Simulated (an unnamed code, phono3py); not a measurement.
# Phonon transport in BaO (Fm-3m), part 2 of 3

How well does the lattice of BaO conduct heat?

What experiment has found for this phase:
- thermal conductivity 2.3 W/m/K near room temperature (given in “Combining the AFLOW GIBBS and Elastic Libraries to efficiently and robustly screen thermo-mechanical properties of solids”, 2017, arXiv:1611.05714)
- thermal conductivity 2.3 W/m/K near room temperature (given in “Predicting the lattice thermal conductivity of solids by solving the Boltzmann transport equation: AFLOW - AAPL an automated, accurate and efficient framework”, 2017, arXiv:1611.05481)

unnamed code; DFT LDA, scalar-relativistic, plane waves, PAW.

So far. Step 2 (A first coarse run): The start is under -2.9 GPa at this level and looks like an insulator or semiconductor on this mesh. Step 4 (Tight relaxation): The residual pressure is -0.0066 GPa, small enough for phonons. The relaxed cell has a = 5.434 Å (conventional setting).

The database entry behind the starting cell differs from later determinations by our own check (about 0.7 % short), so it need not match the best structure at ambient conditions.

**5. Anharmonic force constants and conductivity**

The supercell must be wider than twice the pair cutoff, and the number of displaced cells grows with the pairs inside it, which is where the cost lies.

Input file input.yaml:

```yaml
crystal:
  lattice:
    - [0.0, 2.7170090066, 2.7170090066]
    - [2.7170090066, 0.0, 2.7170090066]
    - [2.7170090066, 2.7170090066, 0.0]
  atoms:
    - { symbol: Ba, position: [0.0, 0.0, 0.0] }
    - { symbol: O, position: [0.5, 0.5, 0.5] }
kpoints:
  mp_grid: { grid: [6, 6, 6] }
hamiltonian:
  xc: lda
scf:
  occupations: { method: fixed }
output:
  eigenvalues: true
phonons:
  method: fd
  dielectric: true
  qmesh: [6, 6, 6]
  temperatures: { t_max: 1000, t_step: 50 }
  qpath:
    path:
      - [[0.0, 0.0, 0.0], [0.5, 0.0, 0.5], [0.625, 0.25, 0.625]]
      - [[0.375, 0.375, 0.75], [0.0, 0.0, 0.0], [0.5, 0.5, 0.5], [0.5, 0.25, 0.75], [0.5, 0.0, 0.5]]
    npoints: 10
  third_order: { supercell: [3, 3, 3], pair_cutoff: 4.856 }
  lattice_thermal_conductivity:
    qmesh: [19, 19, 19]
    temperatures: [100.0, 150.0, 200.0, 300.0, 400.0, 500.0, 600.0, 800.0]
    isotope_mass_variance:
      - { species: Ba, variance: 6.237e-05 }
      - { species: O, variance: 3.359e-05 }
```

Command:

```sh
> dft run input.yaml --threads 16 --pin off --max-ram 30720MiB --backend cpu --events-out ev --progress --plain --runs-dir out
```

Numbers of over 12 decimals in the logs are rounded to 6 here.

The program printed:

```text
Warning: phonons.dielectric: true without phonons.rigid_motions: the static dielectric tensor ε⁰ will be withheld (ε∞, Z* and the rows of modes are given); for a crystal or a slab, whose only rigid motions are the translations, set phonons.rigid_motions: translations
Warning: phonons.third_order: as it is cut ahead of every solve, the batch solves 107 displaced supercells where 65 would do. It runs under 48 of the 1296 operations that the crystal's space group holds on the batch's supercell: the run's FFT boxes carry no more. The force constants lose no accuracy. For the smaller batch, try basis.xc_grid above 1 where it is 1, a denser FFT box (accuracy: high where it is lower, or a larger basis.ecutrho_ratio), or the same crystal shifted so that one of its atoms lies at the cell's origin: each can bring back operations that the batch needs, and none is sure to; [rest of the remark cut]
[...]
Crystal: 12 atoms, lattice volume = 240.688 Å³
Basis set: ecut = 420 eV, 4661 PW (Γ), FFT grids on a1, −a1+a2+a3, −a1+a3
Bands: 60, of which v1, the nominal top of the filled ones, is band 48 counted from 1 (47 counted from 0)
Symmetry: 24 space group operations
k-points: 16 of 36
[...]
SCF iter   1: F=—  HF=-38025.609811 eV  |F-HF|=—  |Δ(HF+E_count)|=         —  Δρ=2.31e-8  dr2=1.02e-12  ethr=1.00e-12  ⟨swp⟩=3.0  Hψ=2439  notcnv=0
[...]
SCF iter   2: F=-38025.609811 eV  HF=-38025.609811 eV  |F-HF|=2.91e-11  |Δ(HF+E_count)|=  1.46e-11  Δρ=1.25e-8  dr2=2.61e-13  ethr=1.00e-12  ⟨swp⟩=3.0  Hψ=2383  notcnv=0
SCF 1 converged in 2 iterations: F = -38025.609811 eV  dr2 = 2.61e-13
[...]
Crystal: 2 atoms, lattice volume = 40.115 Å³
Basis set: ecut = 420 eV, 749 PW (Γ), exchange–correlation on 54×54×54 points (8 copies of the dense FFT grid, shifted against one another)
Bands: 12, of which v1, the nominal top of the filled ones, is band 8 counted from 1 (7 counted from 0)
Symmetry: 48 space group operations
k-points: 30 of 216 (irreducible under 8 space group operations, time reversal used)
[...]
SCF iter   5: F=-6337.601635 eV  HF=-6337.601635 eV  |F-HF|=5.73e-11  |Δ(HF+E_count)|=  1.55e-11  Δρ=4.20e-7  dr2=6.29e-11  ethr=1.00e-12  ⟨swp⟩=6.3  Hψ=2034  notcnv=0
SCF 2 converged in 5 iterations: F = -6337.601635 eV  dr2 = 6.29e-11
[...]
NSCF: frozen V_eff on 2 k-points
DFPT response loops at Γ: preconditioner auto → none (the input reference at scf.mixing.eps_inf says where Resta's filter doesn't serve); β = 0.50; Broyden in place of MSR1
Symmetry: 2 space group operations
k-points: 16 of 36 (time reversal used)
[...]
SCF iter   1: F=—  HF=-38025.609897 eV  |F-HF|=—  |Δ(HF+E_count)|=         —  Δρ=8.42e-5  dr2=3.89e-5  ethr=1.86e-8  ⟨swp⟩=3.0  Hψ=3912  notcnv=0  defer=113
eigensolver tolerance schedule calibrated: the retry pair's looser diagonalisation under-reported the residual by θ = 0.54 (0.10/decade); ethr = c·dr2/N_el runs at the constant in force after the calibration composes with the one it found (an armed cap, an earlier calibration), c = 9.3e-2
SCF iter   2: F=—  HF=-38025.609891 eV  |F-HF|=—  |Δ(HF+E_count)|=   6.98e-6  Δρ=4.74e-5  dr2=7.96e-6  ethr=1.86e-8  ⟨swp⟩=2.0  Hψ=1510  notcnv=0  defer=89
[...]
SCF iter   9: F=-38025.609794 eV  HF=-38025.609794 eV  |F-HF|=0.00e0  |Δ(HF+E_count)|=    0.00e0  Δρ=2.94e-8  dr2=1.84e-12  ethr=1.00e-12  ⟨swp⟩=5.1  Hψ=4138  notcnv=0
SCF 3 converged in 9 iterations: F = -38025.609794 eV  dr2 = 1.84e-12
[...]
Symmetry: 1 space group operations
k-points: 20 of 36 (time reversal used)
[...]
SCF iter   8: F=-38025.609798 eV  HF=-38025.609798 eV  |F-HF|=7.28e-12  |Δ(HF+E_count)|=    0.00e0  Δρ=4.65e-8  dr2=4.95e-12  ethr=1.00e-12  ⟨swp⟩=4.2  Hψ=5310  notcnv=0
SCF 4 converged in 8 iterations: F = -38025.609798 eV  dr2 = 4.95e-12
[...]
SCF iter   8: F=-38025.609801 eV  HF=-38025.609801 eV  |F-HF|=0.00e0  |Δ(HF+E_count)|=  2.91e-11  Δρ=1.32e-8  dr2=3.90e-13  ethr=1.00e-12  ⟨swp⟩=5.0  Hψ=4447  notcnv=0
SCF 5 converged in 8 iterations: F = -38025.609801 eV  dr2 = 3.90e-13
[...]
SCF iter   4: F=-38025.609801 eV  HF=-38025.609801 eV  |F-HF|=2.18e-11  |Δ(HF+E_count)|=  7.28e-12  Δρ=3.50e-8  dr2=2.45e-12  ethr=1.00e-12  ⟨swp⟩=4.2  Hψ=4252  notcnv=0
SCF 6 converged in 4 iterations: F = -38025.609801 eV  dr2 = 2.45e-12
[...]
SCF iter   8: F=-38025.609802 eV  HF=-38025.609802 eV  |F-HF|=7.28e-12  |Δ(HF+E_count)|=  1.46e-11  Δρ=2.67e-8  dr2=8.40e-13  ethr=1.00e-12  ⟨swp⟩=4.5  Hψ=5506  notcnv=0
SCF 7 converged in 8 iterations: F = -38025.609802 eV  dr2 = 8.40e-13
[...]
SCF 8 converged in 4 iterations: F = -38025.609802 eV  dr2 = 1.60e-12
Basis set: ecut = 420 eV, 4705 PW (Γ), FFT grids on a1, a2, −3a1−3a2+a3
[...]
SCF 9 converged in 2 iterations: F = -38025.609810 eV  dr2 = 3.19e-12
[...]
SCF 10 converged in 8 iterations: F = -38025.609796 eV  dr2 = 2.87e-12
[...]
SCF 11 converged in 8 iterations: F = -38025.609802 eV  dr2 = 7.18e-13
Basis set: ecut = 420 eV, 4671 PW (Γ), FFT grids on a1, a1+a2, 2a1+a3
k-points: 15 of 36
[...]
SCF 12 converged in 2 iterations: F = -38025.609814 eV  dr2 = 1.60e-13
[...]
SCF 13 converged in 8 iterations: F = -38025.609798 eV  dr2 = 5.02e-12
k-points: 15 of 36 (time reversal used)
[...]
SCF 14 converged in 8 iterations: F = -38025.609798 eV  dr2 = 2.94e-12
[...]
SCF 15 converged in 8 iterations: F = -38025.609804 eV  dr2 = 7.68e-13
[...]
SCF 16 converged in 4 iterations: F = -38025.609804 eV  dr2 = 1.91e-12
[...]
SCF 17 converged in 8 iterations: F = -38025.609805 eV  dr2 = 6.05e-13
[...]
SCF 18 converged in 4 iterations: F = -38025.609805 eV  dr2 = 1.62e-12
Basis set: ecut = 420 eV, 4701 PW (Γ), FFT grids on a1, 2a1+a2−a3, −a1+a3
k-points: 13 of 36
[...]
SCF 19 converged in 2 iterations: F = -38025.609812 eV  dr2 = 3.02e-13
k-points: 13 of 36 (time reversal used)
[...]
SCF 159 converged in 8 iterations: F = -171115.241644 eV  dr2 = 3.69e-10
[...]
SCF iter   8: F=-171115.240997 eV  HF=-171115.240997 eV  |F-HF|=1.16e-10  |Δ(HF+E_count)|=   1.66e-9  Δρ=2.02e-7  dr2=3.87e-10  ethr=1.00e-12  ⟨swp⟩=5.1  Hψ=7682  notcnv=0
SCF 160 converged in 8 iterations: F = -171115.240997 eV  dr2 = 3.87e-10
[...]
SCF iter   9: F=-171115.240546 eV  HF=-171115.240546 eV  |F-HF|=4.95e-10  |Δ(HF+E_count)|=  4.37e-10  Δρ=2.57e-7  dr2=6.40e-10  ethr=1.00e-12  ⟨swp⟩=4.8  Hψ=5749  notcnv=0
SCF 161 converged in 9 iterations: F = -171115.240546 eV  dr2 = 6.40e-10
[...]
SCF iter   9: F=-171115.240089 eV  HF=-171115.240089 eV  |F-HF|=1.75e-10  |Δ(HF+E_count)|=  9.31e-10  Δρ=2.19e-7  dr2=4.68e-10  ethr=1.00e-12  ⟨swp⟩=3.2  Hψ=6716  notcnv=0
SCF 162 converged in 9 iterations: F = -171115.240089 eV  dr2 = 4.68e-10
[...]
SCF iter   9: F=-171115.240344 eV  HF=-171115.240344 eV  |F-HF|=2.91e-10  |Δ(HF+E_count)|=  7.57e-10  Δρ=2.29e-7  dr2=5.12e-10  ethr=1.00e-12  ⟨swp⟩=3.1  Hψ=8563  notcnv=0
SCF 163 converged in 9 iterations: F = -171115.240344 eV  dr2 = 5.12e-10
[...]
SCF iter   9: F=-171115.240290 eV  HF=-171115.240290 eV  |F-HF|=4.37e-10  |Δ(HF+E_count)|=  5.53e-10  Δρ=2.60e-7  dr2=6.63e-10  ethr=1.00e-12  ⟨swp⟩=4.8  Hψ=7667  notcnv=0
SCF 164 converged in 9 iterations: F = -171115.240290 eV  dr2 = 6.63e-10
[...]
SCF iter   9: F=-171115.240145 eV  HF=-171115.240145 eV  |F-HF|=3.20e-10  |Δ(HF+E_count)|=  5.24e-10  Δρ=2.25e-7  dr2=4.87e-10  ethr=1.00e-12  ⟨swp⟩=4.8  Hψ=5736  notcnv=0
SCF 165 converged in 9 iterations: F = -171115.240145 eV  dr2 = 4.87e-10
[...]
SCF iter   9: F=-171115.240496 eV  HF=-171115.240496 eV  |F-HF|=4.37e-10  |Δ(HF+E_count)|=  4.66e-10  Δρ=2.61e-7  dr2=6.68e-10  ethr=1.00e-12  ⟨swp⟩=5.3  Hψ=6308  notcnv=0
SCF 166 converged in 9 iterations: F = -171115.240496 eV  dr2 = 6.68e-10
SCF converged after 2 iterations
Free energy (F): -38025.609811 eV
[...]
Internal energy: -38025.609811 eV  (E = F + TS)
E sigma→0 (E₀):  -38025.609811 eV
Fermi energy:    9.015297 eV
[...]
--- Band table (eV; the first three rows and the last of 16) ---
  k-point 0: bands = [... 44 lower, 8.3720, 8.6864, 8.6864, 9.0153, 10.6996, 12.6120, 13.3480, 13.3480, ... 8 higher]
  k-point 1: bands = [... 44 lower, 8.3811, 8.5490, 8.5490, 8.7187, 11.1577, 12.4377, 13.0259, 13.1288, ... 8 higher]
  k-point 2: bands = [... 44 lower, 8.3260, 8.3260, 8.5820, 8.5820, 11.5123, 11.5123, 13.2335, 13.2335, ... 8 higher]
  k-point 15: bands = [... 44 lower, 8.6661, 8.6661, 8.8670, 8.8670, 12.0255, 12.0255, 12.3958, 12.3958, ... 8 higher]
--- Phonons: 42 displaced members + 10 references (amplitude of the first 0.0025 Å, Σ member SCF iterations 305) ---
  ASR residual: 5.310e-4 → 0.000e0 eV/Å²; symmetrization residual: 1.124e-4 eV/Å²
  largest component of a force at the reference: 7.1e-23 eV/Å
  ASR residual per site (eV/Å²): 4.99e-5 5.31e-4
  Γ frequencies (cm⁻¹): 0.00 0.00 0.00 85.12 85.12 85.12
  Unit cell's response to a homogeneous field, on a k mesh of 6×6×6: 1 representative field direction (Σ response iterations 7)
  ε∞ (high-frequency dielectric tensor):
        4.270687    -0.000000     0.000000
        0.000000     4.270687    -0.000000
       -0.000000     0.000000     4.270687
  ε⁰ (static dielectric tensor): not given — the deck does not say what the cell's rigid motions are, and on a molecule in a box or a wire the rigid rotations would enter the sum over the modes at Γ. For a crystal or a slab, whose only rigid motions are the translations, set phonons.rigid_motions: translations.
  Born effective charges Z* (e; rows j = field, columns β = displacement):
    site 0:
         2.79853    0.00000    0.00000
         0.00000    2.79853    0.00000
         0.00000    0.00000    2.79853
    site 1:
        -2.79853   -0.00000   -0.00000
         0.00000   -2.79853   -0.00000
         0.00000   -0.00000   -2.79853
  Z* charge neutrality: 3.120e-5 e pre-enforcement
  k-mesh period / interband length: 23.1 Å / 1.41 Å = 16.40 at k = (0.0000, 0.0000, 0.0000), direct gap 4.240 eV — 14 or more, which is no proof of convergence
  optical modes at Γ without the LO–TO term, one row a degenerate level:
      ω (cm⁻¹)  modes    IR ((D/Å)²/amu)
         85.12      3            37.8278
  optical modes at Γ + LO–TO along q̂ = [1.0000, 0.0000, 0.0000]:
      ω (cm⁻¹)  modes    IR ((D/Å)²/amu)
         85.12      2            25.2185
        405.25      1            12.6093
  optical modes at Γ + LO–TO along q̂ = [0.0000, 1.0000, 0.0000]:
      ω (cm⁻¹)  modes    IR ((D/Å)²/amu)
         85.12      2            25.2185
        405.25      1            12.6093
  optical modes at Γ + LO–TO along q̂ = [0.0000, 0.0000, 1.0000]:
      ω (cm⁻¹)  modes    IR ((D/Å)²/amu)
         85.12      2            25.2185
        405.25      1            12.6093
--- Phonons (by wavevector): 16 wavevectors in 10 supercells ---
  supercell 1 (6 cells, vectors [1, 0, 0], [0, 3, -3], [0, 0, 2] in multiples of the cell's): 6 displaced members by 0.0025 Å; free energy -38025.609811 eV; taken off its force constants: by the sum rule 5.3e-4, by the symmetrisation 5.7e-5 eV/Å²
  symmetry images taken by strict's conditions (phonons.symmetry_images: auto; settled by no image being taken that strict refuses)
[...]
q = [0.0000, 0.0000, 0.0000] (star 1, supercell 1; hermiticity 2.92e-17, symmetrization 4.39e-6): -0.00 -0.00 -0.00 85.12 85.12 85.12
[...]
joined force constants: q→R imaginary residual 2.72e-19
  density of states and harmonic sums: on the 24×24×24 q-mesh, interpolated from the force constants of a 6×6×6 supercell (with the dipole–dipole term)
  largest difference from the sums on the solved wave vectors: F 3.47e-3 eV, S 4.66e-6 and C_V 1.17e-6 eV/K
  zero-point energy: 0.058788 eV/cell   skipped modes (ω ≤ 0): 3   left out of the sums: 3.62e-5 of the cell's modes: C_V's classical limit lies that fraction below 3 k_B per atom; for a crystal, a wire or a layer, F and S can be off by more, and a phonons.interpolated_qmesh denser along its periods is the remedy for the sampling
--- Third-order force constants: 111 member SCFs in a 3×3×3 supercell (pair cutoff 4.856 Å, amplitude 0.03 Å, SCF threshold 1.00e-9 eV, Σ member SCF iterations 968) ---
[...]
sum-rule residual: 5.879e-1 → 1.776e-15 eV/Å³; symmetrization residual: 7.304e-3 eV/Å³; largest sum-rule correction relative to its orbit: 2.511e-1, on the orbit of the block of home site 0 with site 1 of cell (-2, 0, 0) and site 0 of cell (0, 0, 0), whose norm before the correction was 6.516e-1 eV/Å³
--- Lattice thermal conductivity: 19×19×19 mesh (220 irreducible points), tetrahedron method ---
  three-phonon and isotope scattering only; four-phonon, boundary and, in a metal, phonon-electron scattering are left out
  each conductivity is what the modes' populations carry and what the coherences between them add
  conductivity (a third of the tensor's trace), W/(m K), in the relaxation-time approximation and from the full solution:
       T (K)   relaxation time   full solution  iterations             ending  least Ritz value
      100.00            8.8338          9.6152           8          converged          5.232e-1
      150.00            5.9295          6.4386           8          converged          5.228e-1
      200.00            4.6025          4.9935           8          converged          5.228e-1
      300.00            3.2513          3.5221           8          converged          5.229e-1
      400.00            2.5533          2.7604           8          converged          5.230e-1
      500.00            2.1297          2.2970           8          converged          5.230e-1
      600.00            1.8474          1.9877           8          converged          5.230e-1
      800.00            1.4977          1.6036           8          converged          5.230e-1
```

It took 31 min on 16 threads of Arm Neoverse N1, shared host; peak memory 10 GiB.

Numbers from this step:

```
Γ frequencies                              : 0, 0, 0, 85.12, 85.12, 85.12 cm⁻¹ (negative: imaginary)
lowest frequency on the path               : 0 cm⁻¹
zero-point energy                          : 0.05879 eV/cell
point group                                : m-3m
highest frequency                          : 405.2 cm⁻¹
Debye temperature from the second moment   : 337 K
κ at 300 K (relaxation time)               : 3.251 W/m/K
κ at 300 K (full solution)                 : 3.522 W/m/K
dipole term                                : run
mean free path at half of κ                : 3.45 nm
share of κ above the three lowest branches : 0.293
third-order blocks                         : 686
periodic aliases dropped                   : 168
largest relative sum-rule correction       : 0.2511
displaced cells, third order               : 111
```

LO-TO term included. Phonon branches along the path, in cm⁻¹:

```csv
point,branch 1,branch 2,branch 3,branch 4,branch 5,branch 6
Γ,0,0,0,85,85,405
halfway,59,59,115,128,128,334
X,72,72,118,118,132,155
halfway,78,93,131,134,156,173
U,78,116,125,162,170,257
jump to K,78,116,125,162,170,257
halfway,50,71,121,148,195,378
Γ,0,0,0,85,85,405
halfway,47,47,111,172,172,400
L,62,62,162,222,222,390
halfway,73,92,146,193,199,332
W,98,115,115,156,156,264
halfway,90,91,130,134,157,209
X,72,72,118,118,132,155
```

The phonon branches as a text plot (rows in cm⁻¹):

```
    397 |***                     *****************
    380 |   *                   *                 **
    363 |    **                *                    *
    346 |                    **                      *
    329 |      *            *                         *
    312 |                                              *
    295 |       *          *                            *
    279 |
    262 |        *        *                              ***
    245 |                *                                  *
    228 |                                        **          *
    211 |         **    *    ***               **  ***
    194 |                  **   *            **       **      *
    177 |           *  *  *      *          *          **
    160 |            ***********               ******    ********
    144 |               *    ** ****       *  *      ***    ** *
    127 |    ****************  ** **      *  *          ** ******
    110 |  **  *     *  *****    *  *    *  *           *****
     93 |**  **        *     **      ****  *          ** ******
     76 |   *    ************  ** **      *        ******      **
     59 |  *   **            *** *  *        ********
     42 |   ***                 ****     * **
     25 | **                        **  ***
      8 |**                          ****
         Γ           X  U|K            Γ         L        W     X
```

W/m/K. Kappa, by row:

```
T (K)  RTA xx  RTA yy  RTA zz  full xx  full yy  full zz  coherence part xx  coherence part yy  coherence part zz     ending  iterations  least Ritz value
  100   8.834   8.834   8.834    9.615    9.615    9.615            0.08134            0.08134            0.08134  converged           8             0.523
  150    5.93    5.93    5.93    6.439    6.439    6.439             0.1172             0.1172             0.1172  converged           8             0.523
  200   4.602   4.602   4.602    4.994    4.994    4.994             0.1449             0.1449             0.1449  converged           8             0.523
  300   3.251   3.251   3.251    3.522    3.522    3.522             0.1882             0.1882             0.1882  converged           8             0.523
  400   2.553   2.553   2.553     2.76     2.76     2.76             0.2225             0.2225             0.2225  converged           8             0.523
  500    2.13    2.13    2.13    2.297    2.297    2.297             0.2508             0.2508             0.2508  converged           8             0.523
  600   1.847   1.847   1.847    1.988    1.988    1.988             0.2748             0.2748             0.2748  converged           8             0.523
  800   1.498   1.498   1.498    1.604    1.604    1.604             0.3129             0.3129             0.3129  converged           8             0.523
```

The lattice thermal conductivity by temperature:

```
temperature (K)  RTA xx (W/m/K)  full xx (W/m/K)
            100            8.83             9.62
            150            5.93             6.44
            200            4.60             4.99
            300            3.25             3.52
            400            2.55             2.76
            500            2.13             2.30
            600            1.85             1.99
            800            1.50             1.60
```

The modes has structure finer than the step of the table below, so its rows give means over 10 cm⁻¹, whole bins alone (the curve runs from -10 to 427 cm⁻¹). Peaks (cm⁻¹: height): Ba 75.2: 0.0483, 132.9: 0.0427; O 163.1: 0.0306, 377.4: 0.00848.

Phonopy on the run's constants, 19x19x19 mesh, Gaussian sigma 3.1 cm⁻¹. Modes against wavenumber; means over each step; values in 1/cm⁻¹/cell:

| wavenumber (cm⁻¹) | Ba | O |
| --- | --- | --- |
| 0 | 3.6e-5 | 2.7e-6 |
| 10 | 2.3e-4 | 1.9e-5 |
| 20 | 0.00103 | 6.6e-5 |
| 30 | 0.00303 | 1.2e-4 |
| 40 | 0.00718 | 1.6e-4 |
| 50 | 0.0153 | 2.3e-4 |
| 60 | 0.0317 | 3.2e-4 |
| 70 | 0.0456 | 8.3e-4 |
| 80 | 0.0412 | 0.00114 |
| 90 | 0.0263 | 8.8e-4 |
| 100 | 0.0195 | 0.00130 |
| 110 | 0.0151 | 0.00194 |
| 120 | 0.0142 | 0.00520 |
| 130 | 0.0355 | 0.0109 |
| 140 | 0.0242 | 0.0144 |
| 150 | 0.0117 | 0.0183 |
| 160 | 0.00459 | 0.0280 |
| 170 | 5.1e-4 | 0.0273 |
| 180 | 1.9e-4 | 0.0232 |
| 190 | 1.2e-4 | 0.0234 |
| 200 | 8.3e-5 | 0.0246 |
| 210 | 5.2e-5 | 0.0195 |
| 220 | 2.6e-5 | 0.00614 |
| 230 | 4.9e-5 | 0.00196 |
| 240 | 4.8e-5 | 0.00216 |
| 250 | 3.6e-5 | 0.00197 |
| 260 | 5.4e-5 | 0.00355 |
| 270 | 4.5e-5 | 0.00430 |
| 280 | 6.1e-5 | 0.00422 |
| 290 | 5.6e-5 | 0.00460 |
| 300 | 8.1e-5 | 0.00507 |
| 310 | 8.4e-5 | 0.00530 |
| 320 | 9.7e-5 | 0.00520 |
| 330 | 1.2e-4 | 0.00641 |
| 340 | 1.3e-4 | 0.00588 |
| 350 | 1.7e-4 | 0.00699 |
| 360 | 2.1e-4 | 0.00721 |
| 370 | 2.6e-4 | 0.00768 |
| 380 | 3.2e-4 | 0.00831 |
| 390 | 3.9e-4 | 0.00714 |
| 400 | 3.2e-4 | 0.00374 |
| 410 | 3.7e-5 | 3.6e-4 |
| 420 | 0 | 4.0e-7 |

Distinct triplets, nearest first. Third order norms, by row:

```csv
sites,side 1 (Å),side 2 (Å),side 3 (Å),norm of the 27 components (eV/Å³)
Ba-Ba-Ba,0,0,0,0
O-O-O,0,0,0,0
Ba-O-O,0,2.72,2.72,7.149
Ba-O-Ba,0,2.72,2.72,9.152
Ba-O-O,2.72,2.72,3.84,0.958
Ba-O-Ba,2.72,2.72,3.84,0.827
Ba-Ba-Ba,0,3.84,3.84,2.076
Ba-Ba-Ba,3.84,3.84,3.84,0.103
O-O-O,0,3.84,3.84,1.07
O-O-O,3.84,3.84,3.84,0.119
Ba-O-O,2.72,3.84,4.71,0.133
Ba-O-Ba,2.72,3.84,4.71,0.24
Ba-O-O,0,4.71,4.71,0.555
Ba-O-Ba,0,4.71,4.71,0.673
```

(Part 2 of 3 ends here.)

[Logs are printed without paths, hosts, clocks, repeated set-up lines and the standing remarks that a program may print on its own settings, such as how far it seeks lower states.]

[Hosts, paths, dates, database ids (printed as entryN), source tags and the programs' standing remarks are cut or masked in the printed files.]

[A step with changed settings may run another functional than the one named; its input shows which.]
